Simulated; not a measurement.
## Preparing SiC (P6_3mc) as a host crystal

Aim: the runs on the perfect crystal SiC (P6_3mc) that a defect calculation needs first.

Method: plane-wave PAW DFT, LDA; relaxation of the host's cell and atoms, in the first sound run; inputs show where later runs differ.

Report form: the programs' logs are mostly left out.

## 1. The starting structure

Symmetry: P6_3mc, No. 186, hexagonal system. The conventional cell has a = 3.078 Å, b = 3.078 Å, c = 10.076 Å, α = 90.00°, β = 90.00°, γ = 120.00°. Nearest to Si lie 4 C at 1.88 to 1.89 Å. Nearest to Si lie 4 C at 1.89 Å. Nearest to C lie 4 Si at 1.89 Å. C has 4 Si at 1.88 to 1.89 Å nearest. Farther neighbours are not listed.

## 2. Host cell relaxation

Cell and atoms are relaxed together, until forces and stress fall under their thresholds.

Input file cell/input.yaml:

```yaml
crystal:
  lattice:
    - [3.0780679, 0.0, 0.0]
    - [-1.539034, 2.665685, 0.0]
    - [0.0, 0.0, 10.0759466]
  atoms:
    - { symbol: Si, position: [0.0, 0.0, 0.4998397] }
    - { symbol: Si, position: [0.33333333, 0.66666667, 0.2499116] }
    - { symbol: Si, position: [0.66666667, 0.33333333, 0.7499116] }
    - { symbol: Si, position: [0.0, 0.0, 0.9998397] }
    - { symbol: C, position: [0.0, 0.0, 0.1873034] }
    - { symbol: C, position: [0.0, 0.0, 0.6873034] }
    - { symbol: C, position: [0.33333333, 0.66666667, 0.4379453] }
    - { symbol: C, position: [0.66666667, 0.33333333, 0.9379453] }
basis:
  ecutwfc: 420
  xc_grid: 2
hamiltonian:
  xc: lda
kpoints:
  mp_grid: { grid: [10, 10, 3] }
scf:
  occupations: { method: fixed }
  max_iter: 100
relax:
  f_tol: 0.005
  max_steps: 60
  cell: {}
output:
  forces: true
  stress: true
checkpoint:
  write: "../cell.run"
  compress: false
  write_wavefunctions: false
  write_every: 100000
```

Launch:

```
> dft run input.yaml --threads 12 --pin off --max-ram 56524MiB --backend cuda --events-out ev --progress --plain --runs-dir out
```

Elapsed: 3.5 s, on 1 × NVIDIA GB200 with 12 threads of Arm Neoverse V2, shared host; peak memory 1.1 GiB.

Step by step:

```csv
step,energy less that of the first step (eV),largest force component (eV/Å),pressure (GPa),volume (Å³)
1,0.0000,0.0078,-4.25,82.67
2,-0.0186,0.0041,-1.97,81.83
3,-0.0247,0.0010,0.05,81.11
4,-0.0246,0.0008,0.00,81.13
5,-0.0210,0.0008,-0.07,81.13
6,-0.0210,0.0006,0.00,81.11
7*,-0.0210,0.0006,0.00,81.11
```

Relaxation steps marked * repeat the geometry before them on a plane-wave basis chosen anew for their cell, so energy and pressure can jump there. The log counts 2 steps on a newly chosen plane-wave basis, not all of them marked here; energy and pressure can jump at such steps.

```csv
"conventional cell, symmetrised",before,after,change
a (Å),3.078,3.058,-0.6 %
b (Å),3.078,3.058,-0.6 %
c (Å),10.076,10.012,-0.6 %
volume (Å³/atom),10.33,10.14,-1.9 %
```

This step gave:

* pressure: -0.001281 GPa

The relaxation ends with a largest force component of 5.6e-4 eV/Å and a pressure of 0.00 GPa.

## 3. Dielectric tensors of the host

The response to a uniform electric field gives the electronic dielectric tensor.

This step: plane-wave PAW DFPT, PBEsol; dielectric tensors, Born charges and zone-centre modes of the host.

Input file eps/input.yaml:

```yaml
crystal:
  lattice:
    - [3.0584283898, 2.87e-08, 0.0]
    - [-1.5292142197, 2.6486766669, 0.0]
    - [0.0, 0.0, 10.0120881687]
  atoms:
    - { symbol: Si, position: [0.0, 0.0, 0.4998474422] }
    - { symbol: Si, position: [0.3333333333, 0.6666666667, 0.2499062242] }
    - { symbol: Si, position: [0.6666666667, 0.3333333333, 0.7499062242] }
    - { symbol: Si, position: [0.0, 0.0, 0.9998474422] }
    - { symbol: C, position: [0.0, 0.0, 0.1873024969] }
    - { symbol: C, position: [0.0, 0.0, 0.6873024969] }
    - { symbol: C, position: [0.3333333333, 0.6666666667, 0.4379438368] }
    - { symbol: C, position: [0.6666666667, 0.3333333333, 0.9379438368] }
basis:
  ecutwfc: 420
hamiltonian:
  xc: pbesol
kpoints:
  mp_grid: { grid: [9, 9, 3] }
scf:
  occupations: { method: fixed }
  max_iter: 100
phonons:
  method: dfpt
  dielectric: true
  rigid_motions: translations
```

The job ended after 7.9 s (1 × NVIDIA GB200 with 12 threads; peak memory 2.1 GiB; 32 s of CPU time).

Electronic dielectric tensor:

```
7.04 0.00 0.00
0.00 7.04 0.00
0.00 0.00 7.36
```

Static dielectric tensor:

```
10.31  0.00  0.00
 0.00 10.31  0.00
 0.00  0.00 11.01
```

The principal values of the electronic dielectric tensor are 7.04, 7.04 and 7.36. The principal values of the static dielectric tensor are 10.31, 10.31 and 11.01.

## 4. Primitive cell on a dense mesh

A dense mesh gives the host's converged energy, against which the supercell's sampling is tested.

This step: plane-wave PAW DFT, LDA; single point of the host's primitive cell on a dense mesh.

dense/input.yaml, as its differences from eps/input.yaml of step 3:

```diff
@@ -16,12 +16,9 @@
   ecutwfc: 420
+  xc_grid: 2
 hamiltonian:
-  xc: pbesol
+  xc: lda
 kpoints:
-  mp_grid: { grid: [9, 9, 3] }
+  mp_grid: { grid: [10, 10, 3] }
 scf:
-  occupations: { method: fixed }
-  max_iter: 100
-phonons:
-  method: dfpt
-  dielectric: true
-  rigid_motions: translations
+  occupations: { method: fermi_dirac, width: 0.01 }
+  max_iter: 80
```

Run time: 1.9 s. Hardware: 1 × NVIDIA GB200 with 12 threads; peak memory 1 GiB; 1.6 s of CPU time.

## 5. Self-consistent run

This step: plane-wave PAW DFT, LDA; single point of the defect-free supercell, a test of its k-points.

System of this step: SiC (P6_3mc). The cell holds 256 atoms: 128 Si and 128 C. Its edges and angles: a = 12.234 Å, b = 12.234 Å, c = 20.024 Å, α = 90.0°, β = 90.0°, γ = 120.0°.

Input file pristine.sampling/input.yaml:

```yaml
crystal:
  lattice:
    - [12.2337135593, 1.147e-07, 0.0]
    - [-6.116856879, 10.5947066676, 0.0]
    - [0.0, 0.0, 20.0241763374]
  atoms:
    - { symbol: Si, position: [0.0, 0.0, 0.2499237211] }
    - { symbol: Si, position: [0.0833333333, 0.1666666667, 0.1249531121] }
    - { symbol: Si, position: [0.1666666667, 0.0833333333, 0.3749531121] }
    - { symbol: Si, position: [0.0, 0.0, 0.4999237211] }
    - { symbol: C, position: [0.0, 0.0, 0.0936512484] }
    - { symbol: C, position: [0.0, 0.0, 0.3436512484] }
    - { symbol: C, position: [0.0833333333, 0.1666666667, 0.2189719184] }
    - { symbol: C, position: [0.1666666667, 0.0833333333, 0.4689719184] }
    - { symbol: Si, position: [0.0, 0.0, 0.7499237211] }
    - { symbol: Si, position: [0.0833333333, 0.1666666667, 0.6249531121] }
    - { symbol: Si, position: [0.1666666667, 0.0833333333, 0.8749531121] }
    - { symbol: Si, position: [0.0, 0.0, 0.9999237211] }
    - { symbol: C, position: [0.0, 0.0, 0.5936512485] }
    - { symbol: C, position: [0.0, 0.0, 0.8436512485] }
    - { symbol: C, position: [0.0833333333, 0.1666666667, 0.7189719184] }
    - { symbol: C, position: [0.1666666667, 0.0833333333, 0.9689719184] }
    - { symbol: Si, position: [0.0, 0.25, 0.2499237211] }
    - { symbol: Si, position: [0.0833333333, 0.4166666667, 0.1249531121] }
    - { symbol: Si, position: [0.1666666667, 0.3333333333, 0.3749531121] }
    - { symbol: Si, position: [0.0, 0.25, 0.4999237211] }
    - { symbol: C, position: [0.0, 0.25, 0.0936512484] }
    - { symbol: C, position: [0.0, 0.25, 0.3436512484] }
    - { symbol: C, position: [0.0833333333, 0.4166666667, 0.2189719184] }
    - { symbol: C, position: [0.1666666667, 0.3333333333, 0.4689719184] }
    - { symbol: Si, position: [0.0, 0.25, 0.7499237211] }
    - { symbol: Si, position: [0.0833333333, 0.4166666667, 0.6249531121] }
    - { symbol: Si, position: [0.1666666667, 0.3333333333, 0.8749531121] }
    - { symbol: Si, position: [0.0, 0.25, 0.9999237211] }
    - { symbol: C, position: [0.0, 0.25, 0.5936512485] }
    - { symbol: C, position: [0.0, 0.25, 0.8436512485] }
[... 220 atom lines left out ...]
    - { symbol: Si, position: [0.9166666667, 0.8333333333, 0.8749531121] }
    - { symbol: Si, position: [0.75, 0.75, 0.9999237211] }
    - { symbol: C, position: [0.75, 0.75, 0.5936512485] }
    - { symbol: C, position: [0.75, 0.75, 0.8436512485] }
    - { symbol: C, position: [0.8333333333, 0.9166666667, 0.7189719184] }
    - { symbol: C, position: [0.9166666667, 0.8333333333, 0.9689719184] }
basis:
  ecutwfc: 420
  xc_grid: 2
hamiltonian:
  xc: lda
kpoints:
  mp_grid: { grid: [1, 1, 1] }
scf:
  occupations: { method: fermi_dirac, width: 0.01 }
  max_iter: 80
```

The job ended after 2.2 s (1 × NVIDIA GB200 with 12 threads; peak memory 1.4 GiB).

Numbers from this step:

| Item | Value |
| --- | --- |
| energy over dense mesh | 0.03296 eV/atom |

## 6. Defect free supercell relaxed from its symmetric sites

This cell, the one that will hold the defects, is built from the relaxed host. Its coarser k-points can move the atoms a little, so it is relaxed from the symmetric sites, as the reference for the test of stability.

This step: plane-wave PAW DFT, LDA; relaxation of the defect-free supercell from its symmetric sites.

pristine.symmetric/input.yaml, as its differences from pristine.sampling/input.yaml of step 5:

```diff
@@ -53 +53,12 @@
   max_iter: 80
+output:
+  forces: true
+relax:
+  f_tol: 0.01
+  max_steps: 60
+  escape_saddle: false
+checkpoint:
+  write: "../pristine.symmetric.run"
+  compress: false
+  write_wavefunctions: false
+  write_every: 100000
```

Elapsed: 5 s, on 1 × NVIDIA GB200 with 12 threads; peak memory 1.5 GiB.

Hardly anything moved in the relaxation; the energy changed by under 0.2 meV an atom.

## 7. Defect free supercell relaxed from displaced atoms

This step: plane-wave PAW DFT, LDA; relaxation of the defect-free supercell from random displacements, a test of the host's stability.

pristine.rattled/input.yaml, as its differences from pristine.symmetric/input.yaml of step 6:

```diff
@@ -57,6 +57,6 @@
   f_tol: 0.01
-  max_steps: 60
-  escape_saddle: false
+  max_steps: 120
+  random_displacement: { amplitude: 0.08, seed: 2751 }
 checkpoint:
-  write: "../pristine.symmetric.run"
+  write: "../pristine.rattled.run"
   compress: false
```

The job ended after 6.4 s (1 × NVIDIA GB200 with 12 threads; peak memory 1.4 GiB).

Step by step:

```csv
step,energy less that of the first step (eV),largest force component (eV/Å)
1,0.0000,4.1150
2,-15.0715,2.5690
3,-20.4011,0.0354
4,-20.4011,0.0354
5,-20.4025,0.0015
```

The relaxation ends 80 meV an atom lower than the displaced start, with a largest force component of 0.0015 eV/Å.

## 8. Results

| Quantity | Value |
| --- | --- |
| primitive cell vectors, lengths | 3.058, 3.058, 10.012 Å |
| electronic dielectric constant | (7.04, 7.04, 7.36) along x, y and z |
| static dielectric constant | (10.31, 10.31, 11.01) along x, y and z |
| gap on the k-mesh of the response run (PBEsol) | 2.24 eV |
| supercell relaxed in its symmetry less the displaced and relaxed one | 0.000 eV |
| energy an atom at the zone centre alone less that on the dense mesh | 0.033 eV |

What this shows: Step 7: The energy fell by 20.402 eV from the randomly displaced start; the atoms end within 0.005 Å of the sites as typed, once the mean shift is taken out. The displaced cell ends within 0.01 eV of the symmetric one relaxed in its symmetry, so no lower structure shows in this supercell. The k-mesh can miss the band edges, so this gap is an upper bound at this level. All at zero temperature.

[Logs are printed without paths, hosts, clocks, repeated set-up lines and the standing remarks that a program may print on its own settings, such as how far it seeks lower states.]

[Hosts, paths, dates, database ids (printed as entryN), source tags and the programs' standing remarks are cut or masked in the printed files.]

[Runs of the host that timed out are not shown.]

[For some hosts the program warned that the k-mesh of the response run may be too coarse for force constants and the static dielectric constant; such warnings are not always shown.]
